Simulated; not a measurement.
## The complex Al_Sn-Sb_O in SnO2 (P4_2/mnm) at charge −2

Wanted: the geometry of Al_Sn-Sb_O at charge −2 in SnO2 (P4_2/mnm), and the states that it brings. We take a cell of 72 host atoms with 1 Sn and 1 O taken out and 1 Al and 1 Sb put in.

Method: plane-wave PAW DFT, r2SCAN; relaxation and single points of a defect supercell at fixed charge in a uniform background.

## 1. Set-up

The cell holds 72 atoms: 23 Sn, 47 O, 1 Sb and 1 Al. Cell: a = 9.516 Å, b = 9.516 Å, c = 9.602 Å, α = 90.0°, β = 90.0°, γ = 90.0°. It derives from SnO2 (space group P4_2/mnm). Nearest the centre at fractional (0.424, 0.424, 0.667): Sb18 at 1.03 Å, Al68 at 1.03 Å, O45 at 2.31 Å, O28 at 2.31 Å, O51 at 2.31 Å, O34 at 2.31 Å, Sn7 at 2.83 Å, Sn13 at 2.83 Å. The cell carries charge −2.

Screening for the image-charge correction: ε∞ = (4.60, 4.60, 4.91), ε0 = (13.48, 13.48, 10.42), from a response run on this crystal (DFPT, PBEsol) at that run's own cell.

The cell's shortest repeat is 9.5 Å.

Spin is on, and the cell's moment is fixed at 2 μB.

## 2. Relaxation, r2SCAN

Each atom starts 0.05 Å or so off its site in a random direction: a symmetric start keeps its symmetry, and would miss off-centre moves and Jahn–Teller distortions. Forces are taken at one point at (¼, ¼, ¼). The cell holds 2 electrons more than the neutral one, with a uniform background that keeps it neutral on the whole. The moment is locked at 2 μB to get this spin state; other moments, where tried, are runs of their own.

qm2_M2.relax/input.yaml reads:

```yaml
crystal:
  lattice:
    - [9.51550307, 0.0, 0.0]
    - [0.0, 9.51550307, 0.0]
    - [0.0, 0.0, 9.60204439]
  atoms:
    - { symbol: Sn, position: [0.25, 0.25, 0.16666667] }
    - { symbol: Sn, position: [0.0, 0.0, 0.0] }
    - { symbol: O, position: [0.09702862, 0.40297138, 0.16666667] }
    - { symbol: O, position: [0.40297138, 0.09702862, 0.16666667] }
    - { symbol: O, position: [0.15297138, 0.15297138, 0.0] }
    - { symbol: O, position: [0.34702862, 0.34702862, 0.0] }
    - { symbol: Sn, position: [0.25, 0.25, 0.5] }
    - { symbol: Sn, position: [0.0, 0.0, 0.33333333] }
    - { symbol: O, position: [0.09702862, 0.40297138, 0.5] }
    - { symbol: O, position: [0.40297138, 0.09702862, 0.5] }
    - { symbol: O, position: [0.15297138, 0.15297138, 0.33333333] }
    - { symbol: O, position: [0.34702862, 0.34702862, 0.33333333] }
    - { symbol: Sn, position: [0.25, 0.25, 0.83333333] }
    - { symbol: Sn, position: [0.0, 0.0, 0.66666667] }
    - { symbol: O, position: [0.09702862, 0.40297138, 0.83333333] }
    - { symbol: O, position: [0.40297138, 0.09702862, 0.83333333] }
    - { symbol: O, position: [0.15297138, 0.15297138, 0.66666667] }
    - { symbol: Sb, position: [0.34702862, 0.34702862, 0.66666667] }
    - { symbol: Sn, position: [0.25, 0.75, 0.16666667] }
    - { symbol: Sn, position: [0.0, 0.5, 0.0] }
    - { symbol: O, position: [0.09702862, 0.90297138, 0.16666667] }
    - { symbol: O, position: [0.40297138, 0.59702862, 0.16666667] }
    - { symbol: O, position: [0.15297138, 0.65297138, 0.0] }
    - { symbol: O, position: [0.34702862, 0.84702862, 0.0] }
    - { symbol: Sn, position: [0.25, 0.75, 0.5] }
    - { symbol: Sn, position: [0.0, 0.5, 0.33333333] }
    - { symbol: O, position: [0.09702862, 0.90297138, 0.5] }
    - { symbol: O, position: [0.40297138, 0.59702862, 0.5] }
    - { symbol: O, position: [0.15297138, 0.65297138, 0.33333333] }
    - { symbol: O, position: [0.34702862, 0.84702862, 0.33333333] }
    - { symbol: Sn, position: [0.25, 0.75, 0.83333333] }
    - { symbol: Sn, position: [0.0, 0.5, 0.66666667] }
    - { symbol: O, position: [0.09702862, 0.90297138, 0.83333333] }
    - { symbol: O, position: [0.40297138, 0.59702862, 0.83333333] }
    - { symbol: O, position: [0.15297138, 0.65297138, 0.66666667] }
    - { symbol: O, position: [0.34702862, 0.84702862, 0.66666667] }
    - { symbol: Sn, position: [0.75, 0.25, 0.16666667] }
    - { symbol: Sn, position: [0.5, 0.0, 0.0] }
    - { symbol: O, position: [0.59702862, 0.40297138, 0.16666667] }
    - { symbol: O, position: [0.90297138, 0.09702862, 0.16666667] }
    - { symbol: O, position: [0.65297138, 0.15297138, 0.0] }
    - { symbol: O, position: [0.84702862, 0.34702862, 0.0] }
    - { symbol: Sn, position: [0.75, 0.25, 0.5] }
    - { symbol: Sn, position: [0.5, 0.0, 0.33333333] }
    - { symbol: O, position: [0.59702862, 0.40297138, 0.5] }
    - { symbol: O, position: [0.90297138, 0.09702862, 0.5] }
    - { symbol: O, position: [0.65297138, 0.15297138, 0.33333333] }
    - { symbol: O, position: [0.84702862, 0.34702862, 0.33333333] }
    - { symbol: Sn, position: [0.75, 0.25, 0.83333333] }
    - { symbol: Sn, position: [0.5, 0.0, 0.66666667] }
    - { symbol: O, position: [0.59702862, 0.40297138, 0.83333333] }
    - { symbol: O, position: [0.90297138, 0.09702862, 0.83333333] }
    - { symbol: O, position: [0.65297138, 0.15297138, 0.66666667] }
    - { symbol: O, position: [0.84702862, 0.34702862, 0.66666667] }
    - { symbol: Sn, position: [0.75, 0.75, 0.16666667] }
    - { symbol: Sn, position: [0.5, 0.5, 0.0] }
    - { symbol: O, position: [0.59702862, 0.90297138, 0.16666667] }
    - { symbol: O, position: [0.90297138, 0.59702862, 0.16666667] }
    - { symbol: O, position: [0.65297138, 0.65297138, 0.0] }
    - { symbol: O, position: [0.84702862, 0.84702862, 0.0] }
    - { symbol: Sn, position: [0.75, 0.75, 0.5] }
    - { symbol: Sn, position: [0.5, 0.5, 0.33333333] }
    - { symbol: O, position: [0.59702862, 0.90297138, 0.5] }
    - { symbol: O, position: [0.90297138, 0.59702862, 0.5] }
    - { symbol: O, position: [0.65297138, 0.65297138, 0.33333333] }
    - { symbol: O, position: [0.84702862, 0.84702862, 0.33333333] }
    - { symbol: Sn, position: [0.75, 0.75, 0.83333333] }
    - { symbol: Al, position: [0.5, 0.5, 0.66666667] }
    - { symbol: O, position: [0.59702862, 0.90297138, 0.83333333] }
    - { symbol: O, position: [0.90297138, 0.59702862, 0.83333333] }
    - { symbol: O, position: [0.65297138, 0.65297138, 0.66666667] }
    - { symbol: O, position: [0.84702862, 0.84702862, 0.66666667] }
  host:
    repeats: [2, 2, 3]
    atoms:
      - { symbol: Sn, position: [0.5, 0.5, 0.5] }
      - { symbol: Sn, position: [0.0, 0.0, 0.0] }
      - { symbol: O, position: [0.19405723, 0.80594277, 0.5] }
      - { symbol: O, position: [0.80594277, 0.19405723, 0.5] }
      - { symbol: O, position: [0.30594277, 0.30594277, 0.0] }
      - { symbol: O, position: [0.69405723, 0.69405723, 0.0] }
total_charge: -2
basis:
  ecutwfc: 500
  xc_grid: 2
hamiltonian:
  xc: r2scan
  pseudopotentials: { kind: paw, paw: { folder: soft_1 } }
kpoints:
  mp_grid: { grid: [1, 1, 1], shift: [0.25, 0.25, 0.25] }
magnetization:
  spin_polarized: true
  initial_magnetization: 2
  spin_locking: { lock_magnetization: hard }
scf:
  occupations: { method: fixed }
  max_iter: 60
output:
  forces: true
  charged_corrections:
    epsilon: [4.6, 4.6, 4.91]
    static_epsilon: [13.48, 13.48, 10.42]
    defect_position: [0.423514, 0.423514, 0.666667]
relax:
  f_tol: 0.02
  max_steps: 80
  random_displacement: { amplitude: 0.05, seed: 3919 }
checkpoint:
  write: "../qm2_M2.relax.run"
  compress: false
  write_wavefunctions: true
  write_every: 100000
```

Run with:

```bash
> dft run input.yaml --threads 8 --pin off --max-ram 15073MiB --backend cpu --events-out ev --progress --plain --runs-dir out
```

Numbers of over 12 decimals in the logs are rounded to 6 here.

Log:

```text
[... repeated set-up lines and file paths are left out, and long positions are rounded to six places ...]
Warning: This run holds its total moment fixed (magnetization.spin_locking.lock_magnetization: hard) and mixes its density by anderson or broyden (scf.mixing.algorithm, typed or taken by auto). [...]
Engine: dft, aarch64-unknown-linux-gnu
Pseudopotentials: kind: paw
Pseudopotential: Sn, paw, valence charge 14, recommended cutoff 500 eV (meta_gga), soft_1/Sn.paw
Pseudopotential: O, paw, valence charge 6, recommended cutoff 500 eV (meta_gga), soft_1/O.paw
Pseudopotential: Sb, paw, valence charge 15, recommended cutoff 500 eV (meta_gga), soft_1/Sb.paw
Pseudopotential: Al, paw, valence charge 3, recommended cutoff 500 eV (meta_gga), soft_1/Al.paw
Functional definition: r2SCAN
  parameter k0 = 0.174
  parameter k1 = 0.065
  parameter a1 = 4.9479
  exchange = r2scan_x(k0 = k0, k1 = k1, a1 = a1)
  correlation = r2scan_c
Crystal: 72 atoms, lattice volume = 869.415 Å³
Basis set: ecut = 500 eV, 22119 PW (Γ), exchange–correlation on 144×144×144 points (8 copies of the dense FFT grid, shifted against one another)
Bands: 385, of which v1, the nominal top of the filled ones, is band 312 counted from 1 (311 counted from 0)
Symmetry: 1 space group operations
k-points: 1
Non-local potential: Sn, projectors of the file, l = 0: 2, l = 1: 2, l = 2: 2, l = 3: 1
Non-local potential: O, projectors of the file, l = 0: 2, l = 1: 2, l = 2: 1
Non-local potential: Sb, projectors of the file, l = 0: 2, l = 1: 2, l = 2: 2, l = 3: 1
Non-local potential: Al, projectors of the file, l = 0: 2, l = 1: 2, l = 2: 1
PAW form: soft (Blöchl's): semilocal exchange-correlation on the pseudo side does not see the compensation charge
PAW frozen core: Sn, regenerated for the run's functional (the file was generated under x = pbe(κ = 0.804, μ = 0.219515), c = pbe(β = 0.066725))
PAW frozen core: O, regenerated for the run's functional (the file was generated under x = pbe(κ = 0.804, μ = 0.219515), c = pbe(β = 0.066725))
PAW frozen core: Sb, regenerated for the run's functional (the file was generated under x = pbe(κ = 0.804, μ = 0.219515), c = pbe(β = 0.066725))
PAW frozen core: Al, regenerated for the run's functional (the file was generated under x = pbe(κ = 0.804, μ = 0.219515), c = pbe(β = 0.066725))
PAW one-centre angular grid: Sn, 590 points (default); XC on 160 Gauss nodes
PAW one-centre angular grid: O, 302 points (default); XC on 160 Gauss nodes
PAW one-centre angular grid: Sb, 590 points (default); XC on 160 Gauss nodes
PAW one-centre angular grid: Al, 302 points (default); XC on 160 Gauss nodes
Initial density: superposition of atomic densities (chi_scale 0.1, normalization cell, long waves kept (reshape's long-wave potential 0.55 eV rms))
Starting moments: Σ|m| = 2 μB on 72 of 72 sites
Initial wavefunctions: pseudopotential atomic-orbital guess
Functional: x = r2scan, c = r2scan; τ floored in thin density (d = 2e-4 eV/Å³)
SCF iter   1: F=—  HF=-172629.200752 eV  |F-HF|=—  |Δ(HF+E_count)|=         —  Δρ=3.91e-2 (↑3.81e-2 ↓3.91e-2)  dr2=6.45e1  dr2_τ=1.44e0  dr2_m=1.31e-1  M=2.000 μB ∫|m|=2.010 μB  β_m=1.20  ethr=3.10e-3  ⟨swp⟩=5.0  Hψ=2644  notcnv=0  defer=138
preconditioner: auto → Resta (q_TF=auto, 2.582 Å⁻¹)  ε∞=3.3  [insulator: Δε(μ)=0.138 eV  Ē_g=20.768 eV  n_scr=250 (ndim 8)  ℏωp=31.2 eV  f_vac=0.000  ε∞_Penn≈3.3]
spin=Collinear: Resta preconditioning applied to the charge; magnetization (m = ρ↑ − ρ↓) channel mixes plain (no charge-response kernel on spin).
SCF iter   2: F=—  HF=-172624.496158 eV  |F-HF|=—  |Δ(HF+E_count)|=    4.70e0  Δρ=2.71e-2 (↑2.59e-2 ↓2.71e-2)  dr2=2.21e1  dr2_τ=1.27e-1  dr2_m=2.00e-1  M=2.000 μB ∫|m|=2.099 μB  β_m=1.20  ethr=3.10e-3  ⟨swp⟩=3.0  Hψ=1461  notcnv=0  defer=141  κ⁻¹=1.0e0(r=1)
SCF iter   3: F=—  HF=-172624.065566 eV  |F-HF|=—  |Δ(HF+E_count)|=   4.31e-1  Δρ=1.50e-2 (↑1.49e-2 ↓1.50e-2)  dr2=4.92e0  dr2_τ=6.33e-2  dr2_m=1.28e-1  M=2.000 μB ∫|m|=2.242 μB  β_m=1.20  ethr=3.10e-3  ⟨swp⟩=2.5  Hψ=1196  notcnv=0  defer=140  κ⁻¹=1.9e-1(r=2)
SCF iter   4: F=—  HF=-172624.411510 eV  |F-HF|=—  |Δ(HF+E_count)|=   3.46e-1  Δρ=7.84e-3 (↑7.78e-3 ↓7.84e-3)  dr2=9.55e-1  dr2_τ=2.12e-2  dr2_m=4.45e-3  M=2.000 μB ∫|m|=2.185 μB  β_m=1.20  ethr=7.88e-4  ⟨swp⟩=2.5  Hψ=1356  notcnv=0  defer=141  κ⁻¹=2.5e-2(r=3)
SCF iter   5: F=—  HF=-172624.528815 eV  |F-HF|=—  |Δ(HF+E_count)|=   1.17e-1  Δρ=3.24e-3 (↑3.24e-3 ↓3.18e-3)  dr2=1.75e-1  dr2_τ=4.32e-3  dr2_m=1.35e-3  M=2.000 μB ∫|m|=2.141 μB  β_m=1.20  ethr=1.53e-4  ⟨swp⟩=2.5  Hψ=1029  notcnv=0  defer=142  κ⁻¹=7.0e-3(r=4)
SCF iter   6: F=—  HF=-172624.572721 eV  |F-HF|=—  |Δ(HF+E_count)|=   4.39e-2  Δρ=1.15e-3 (↑1.09e-3 ↓1.15e-3)  dr2=3.38e-2  dr2_τ=5.10e-4  dr2_m=8.88e-4  M=2.000 μB ∫|m|=2.142 μB  β_m=1.20  ethr=2.81e-5  ⟨swp⟩=2.5  Hψ=1365  notcnv=0  defer=142  κ⁻¹=5.6e-4(r=5)
SCF iter   7: F=—  HF=-172624.581508 eV  |F-HF|=—  |Δ(HF+E_count)|=   8.79e-3  Δρ=4.91e-4 (↑4.91e-4 ↓4.84e-4)  dr2=5.78e-3  dr2_τ=1.07e-4  dr2_m=5.13e-5  M=2.000 μB ∫|m|=2.149 μB  β_m=1.20  ethr=5.42e-6  ⟨swp⟩=2.5  Hψ=1224  notcnv=0  defer=142  κ⁻¹=1.9e-4(r=6)
SCF iter   8: F=—  HF=-172624.584941 eV  |F-HF|=—  |Δ(HF+E_count)|=   3.43e-3  Δρ=2.17e-4 (↑2.10e-4 ↓2.17e-4)  dr2=7.79e-4  dr2_τ=1.86e-5  dr2_m=1.74e-5  M=2.000 μB ∫|m|=2.149 μB  β_m=1.20  ethr=9.26e-7  ⟨swp⟩=2.0  Hψ=1319  notcnv=0  defer=142  κ⁻¹=1.7e-5(r=7)
SCF iter   9: F=—  HF=-172624.585193 eV  |F-HF|=—  |Δ(HF+E_count)|=   2.52e-4  Δρ=1.14e-4 (↑1.13e-4 ↓1.14e-4)  dr2=2.55e-4  dr2_τ=4.96e-6  dr2_m=1.38e-6  M=2.000 μB ∫|m|=2.148 μB  β_m=1.20  ethr=1.25e-7  ⟨swp⟩=2.0  Hψ=1258  notcnv=0  defer=142  κ⁻¹=3.8e-6(r=8)
SCF iter  10: F=—  HF=-172624.585319 eV  |F-HF|=—  |Δ(HF+E_count)|=   1.26e-4  Δρ=3.97e-5 (↑3.75e-5 ↓3.97e-5)  dr2=3.44e-5  dr2_τ=4.46e-7  dr2_m=6.76e-7  M=2.000 μB ∫|m|=2.148 μB  β_m=1.20  ethr=4.09e-8  ⟨swp⟩=2.0  Hψ=1258  notcnv=0  defer=142  κ⁻¹=2.5e-6(r=8)
SCF iter  11: F=—  HF=-172624.585332 eV  |F-HF|=—  |Δ(HF+E_count)|=   1.33e-5  Δρ=1.44e-5 (↑1.44e-5 ↓1.36e-5)  dr2=4.67e-6  dr2_τ=5.71e-8  dr2_m=7.74e-8  M=2.000 μB ∫|m|=2.148 μB  β_m=1.20  ethr=1.60e-9  ⟨swp⟩=4.0  Hψ=2640  notcnv=0  κ⁻¹=1.8e-6(r=8)
SCF iter  12: F=-172624.585332 eV  HF=-172624.585332 eV  |F-HF|=1.40e-7  |Δ(HF+E_count)|=   1.20e-7  Δρ=7.47e-6 (↑7.35e-6 ↓7.47e-6)  dr2=1.19e-6  dr2_τ=2.21e-8  dr2_m=6.71e-9  M=2.000 μB ∫|m|=2.148 μB  ethr=7.48e-10  ⟨swp⟩=4.0  Hψ=2430  notcnv=0
SCF 1 converged in 12 iterations: F = -172624.585332 eV  dr2 = 1.19e-6
[...]
SCF iter   2: F=—  HF=-172636.852362 eV  |F-HF|=—  |Δ(HF+E_count)|=   8.23e-4  Δρ=1.32e-4 (↑1.32e-4 ↓1.32e-4)  dr2=2.80e-4  dr2_τ=4.18e-6  dr2_m=2.20e-7  M=2.000 μB ∫|m|=2.124 μB  β_m=1.20  ethr=9.51e-8  ⟨swp⟩=2.0  Hψ=1463  notcnv=0  defer=142  κ⁻¹=1.0e0(r=1)
SCF iter   3: F=—  HF=-172636.852381 eV  |F-HF|=—  |Δ(HF+E_count)|=   1.90e-5  Δρ=7.74e-5 (↑7.74e-5 ↓7.72e-5)  dr2=1.00e-4  dr2_τ=1.78e-6  dr2_m=3.02e-8  M=2.000 μB ∫|m|=2.124 μB  β_m=1.20  ethr=4.49e-8  ⟨swp⟩=2.0  Hψ=923  notcnv=0  defer=137  κ⁻¹=2.3e-2(r=2)
SCF iter   4: F=—  HF=-172636.852386 eV  |F-HF|=—  |Δ(HF+E_count)|=   5.05e-6  Δρ=1.92e-5 (↑1.92e-5 ↓1.92e-5)  dr2=1.10e-5  dr2_τ=1.13e-7  dr2_m=2.29e-8  M=2.000 μB ∫|m|=2.124 μB  β_m=1.20  ethr=1.60e-8  ⟨swp⟩=2.0  Hψ=1257  notcnv=0  defer=137  κ⁻¹=1.0e-3(r=3)
SCF iter   5: F=—  HF=-172636.853457 eV  |F-HF|=—  |Δ(HF+E_count)|=   1.07e-3  Δρ=1.02e-5 (↑1.02e-5 ↓1.01e-5)  dr2=3.17e-6  dr2_τ=2.91e-8  dr2_m=7.94e-9  M=2.000 μB ∫|m|=2.124 μB  β_m=1.20  ethr=1.76e-9  ⟨swp⟩=2.0  Hψ=923  notcnv=0  defer=137  κ⁻¹=3.8e-4(r=4)
SCF iter   6: F=—  HF=-172636.853458 eV  |F-HF|=—  |Δ(HF+E_count)|=   2.85e-7  Δρ=3.68e-6 (↑3.59e-6 ↓3.68e-6)  dr2=3.05e-7  dr2_τ=5.05e-9  dr2_m=4.45e-9  M=2.000 μB ∫|m|=2.124 μB  β_m=1.20  ethr=5.08e-10  ⟨swp⟩=2.0  Hψ=1257  notcnv=0  defer=137  κ⁻¹=9.7e-5(r=5)
SCF iter   7: F=-172636.853458 eV  HF=-172636.853458 eV  |F-HF|=5.87e-8  |Δ(HF+E_count)|=   7.74e-8  Δρ=1.88e-6 (↑1.85e-6 ↓1.88e-6)  dr2=6.81e-8  dr2_τ=1.38e-9  dr2_m=4.85e-10  M=2.000 μB ∫|m|=2.124 μB  ethr=1.60e-11  ⟨swp⟩=4.0  Hψ=2392  notcnv=0
SCF 17 converged in 7 iterations: F = -172636.853458 eV  dr2 = 6.81e-8
relax step  17: F+E_penalty+E_count = -172636.85345778 eV  Δ(F+E_penalty+E_count) = -1.164e-3 eV  max|allowed force component| = 1.682e-2 eV/Å  Δτ_max = 0.0056 Å  (7 SCF iters, accepted)
NSCF: frozen V_eff on 1 k-points
the band table was solved once a step of the walk had ended and its energy, with any forces and stress, was formed, with the checks that follow a solve (3341 applications of the Hamiltonian). They found nothing against the state; [...]
iter 1 solved again at ethr=1.09e-11 eV; its pass at ethr=3.10e-3 eV (dr2=6.83e-8 eV) is discarded
SCF iter   1: F=—  HF=-172636.853458 eV  |F-HF|=—  |Δ(HF+E_count)|=         —  Δρ=1.88e-6 (↑1.85e-6 ↓1.88e-6)  dr2=6.82e-8  dr2_τ=1.37e-9  dr2_m=4.86e-10  M=2.000 μB ∫|m|=2.124 μB  β_m=1.20  ethr=1.09e-11  ⟨swp⟩=1.0  Hψ=2138  notcnv=0
SCF iter   2: F=-172636.853458 eV  HF=-172636.853458 eV  |F-HF|=3.64e-8  |Δ(HF+E_count)|=   3.25e-8  Δρ=1.38e-6 (↑1.38e-6 ↓1.38e-6)  dr2=3.81e-8  dr2_τ=7.30e-10  dr2_m=2.15e-11  M=2.000 μB ∫|m|=2.124 μB  ethr=1.09e-11  ⟨swp⟩=3.0  Hψ=1692  notcnv=0
SCF 18 converged in 2 iterations: F = -172636.853458 eV  dr2 = 3.81e-8
NSCF: frozen V_eff on 1 k-points
the band table was solved once a step of the walk had ended and its energy, with any forces and stress, was formed, with the checks that follow a solve (2414 applications of the Hamiltonian). They found nothing against the state; [...]
SCF converged after 2 iterations
Stability not checked: this state was not tested for a lower state beside it, because the mixer in use, unlike msr1, does not test its closes by its own steps (another_mixer; see scf.mixing.algorithm and scf.lower_state_search)
Magnetization: 2.0000 μB (313.0000 up, 311.0000 down)
Absolute magnetization: 2.1189 μB (∫|ρ↑−ρ↓|, with the PAW one-centre terms)
Spin contamination: 0.0057 ħ² per cell (⟨S²⟩ above its minimum at these occupations)
Per-site moments (μB) at R_I (Å): [(0.00480787, 0.827316), (0.00965499, 0.843798), (0.00611908, 0.847883), [... 69 left out ...]
Free energy (F): -172636.853458 eV
Harris-Foulkes:  -172636.853458 eV  (|F-HF|=3.64e-8)
Internal energy: -172636.853458 eV  (E = F + TS)
E sigma→0 (E₀):  -172636.853458 eV
Fermi energy:    12.236636 (↑ 12.239671, ↓ 11.124021) eV
--- Per-component energies (eV) ---
  E_band       = -1852.941035
  E_kinetic    = 12173.411571
  E_local      = -38574.722806  (includes V_loc(G=0)·N_el)
  E_nonlocal   = 6189.930170
  E_hartree    = 17581.575815
  E_xc         = -6133.024099
  E_vxc        = -6905.545492  (∫ρ·V_xc dr)
  E_paw        = -113997.188191  (= ΣΔE_a)
  E_vpaw       = -10331.007042  (= ΣTr[D̂ρ^β])
  E_aug_tail   = 0.014883  (compensation charges beyond the density's cutoff)
  E_vtau       = 431.826159  (kinetic-family band-sum trace: ∫τ·v_τ [+ j·A + Jᵃ·Aᵃ] dr)
  E_ewald      = -49892.707903
  E_core_change = 15.857103  (= ΣΔE_core)
  E_smearing   = -0.000000  (= −TS)
  E_closure    = 0.000000  (closes the sum)
  E_deformation_potential = -35.688232  (in the stress; not in F)
  Σ components = -172636.853458   (vs F -172636.853458, Δ=0.00e0)
--- Forces (eV/Å), atoms counted from 1 ---
  atom   1  Sn     0.00789483    -0.00114912    -0.00250019
  atom   2  Sn     0.00221212     0.00096330    -0.00201788
  [... 4 atoms left out ...]
  atom   7  Sn    -0.00395499    -0.00208929     0.00504579
  [... 4 atoms left out ...]
  atom  12  O     -0.00288796     0.00002966    -0.00294134
  atom  13  Sn    -0.00127655     0.00151117    -0.00694369
  [... 4 atoms left out ...]
  atom  18  Sb    -0.00358297     0.01024737     0.00804526
  [... 9 atoms left out ...]
  atom  28  O     -0.00023914    -0.00094815    -0.01095301
  [... 5 atoms left out ...]
  atom  34  O      0.00295954    -0.00381697     0.00062552
  [... 10 atoms left out ...]
  atom  45  O      0.00453413    -0.00460481    -0.00545737
  [... 5 atoms left out ...]
  atom  51  O      0.00042565    -0.00414616     0.00392032
  [... 16 atoms left out ...]
  atom  68  Al     0.01644989     0.00101435     0.00708529
  [... 2 atoms left out ...]
  atom  71  O     -0.00777206    -0.00692313     0.00012973
  [... 1 atom left out ...]
  max |Σ_I F_I| component: 2.00e-3 eV/Å
--- Charged-cell corrections in eV (Makov–Payne, q = -2.000 e, ε = [13.480, 13.480, 10.420]) ---
  F (periodic)     = -172636.853458  (uncorrected; the corrections below are reported, never added to it)
  E_corr1          = +0.687518  (monopole, q²α_M/2ε̄L, of the cell on which ε is isotropic)
  F Makov-Payne    = -172636.165940  (F + E_corr1; no measured alignment; for a localised charge, not one spread in a band: unchecked)
  no potential alignment in this run, which stands beside a crystal: run the host's input off dft write-host-input, and read the two finished runs by dft place-levels (neither reads a slab, a wire or a sheet, whose cell leaves a vacuum)
--- Band table (eV) ---
  k-point 0 ↑: bands = ["-17.6635", "-17.6557", "-17.5963", "-17.5466", [... 377 left out ...] "21.0114", "21.0515", "21.0705", "21.1582"]
  k-point 0 ↓: bands = ["-17.5828", "-17.5579", "-17.4783", "-17.4589", [... 377 left out ...] "21.0615", "21.1030", "21.1394", "21.2278"]
--- Relaxed structure (17 steps of the walk, 16 accepted, 0 SCFs on fresh bases) ---
  F+E_penalty+E_count = -172636.85345778 eV   max|allowed force component| = 1.682e-2 eV/Å
  atoms:
    - { symbol: Sn, position: [0.252255, 0.250343, 0.166862] }
    - { symbol: Sn, position: [-0.000412, -0.000370, 0.001971] }
    [... 4 atoms left out ...]
    - { symbol: Sn, position: [0.248404, 0.245790, 0.496895] }
    [... 4 atoms left out ...]
    - { symbol: O, position: [0.347311, 0.349790, 0.325319] }
    - { symbol: Sn, position: [0.249026, 0.245223, 0.836820] }
    [... 4 atoms left out ...]
    - { symbol: Sb, position: [0.433397, 0.368800, 0.666913] }
    [... 9 atoms left out ...]
    - { symbol: O, position: [0.409005, 0.619926, 0.488246] }
    [... 5 atoms left out ...]
    - { symbol: O, position: [0.408538, 0.618874, 0.845052] }
    [... 10 atoms left out ...]
    - { symbol: O, position: [0.608428, 0.400754, 0.485329] }
    [... 5 atoms left out ...]
    - { symbol: O, position: [0.608618, 0.401041, 0.848659] }
    [... 16 atoms left out ...]
    - { symbol: Al, position: [0.467962, 0.636555, 0.666624] }
    [... 2 atoms left out ...]
    - { symbol: O, position: [0.649290, 0.662547, 0.666814] }
    [... 1 atom left out ...]
```

It took 7.5 min on 8 threads of Arm Neoverse V2, shared host; peak memory 5 GiB; 58 min of CPU time.

(Continued in part 2 of 2.)

[Logs are printed without paths, hosts, clocks, repeated set-up lines and the standing remarks that a program may print on its own settings, such as how far it seeks lower states.]

[Hosts, paths, dates, database ids (printed as entryN), source tags and the programs' standing remarks are cut or masked in the printed files.]

[A defect's name tells the site on which it was built; relaxed atoms can leave that site.]

[For some hosts the program warned that the k-mesh of the response run may be too coarse for force constants and the static dielectric constant; such warnings are not shown here.]
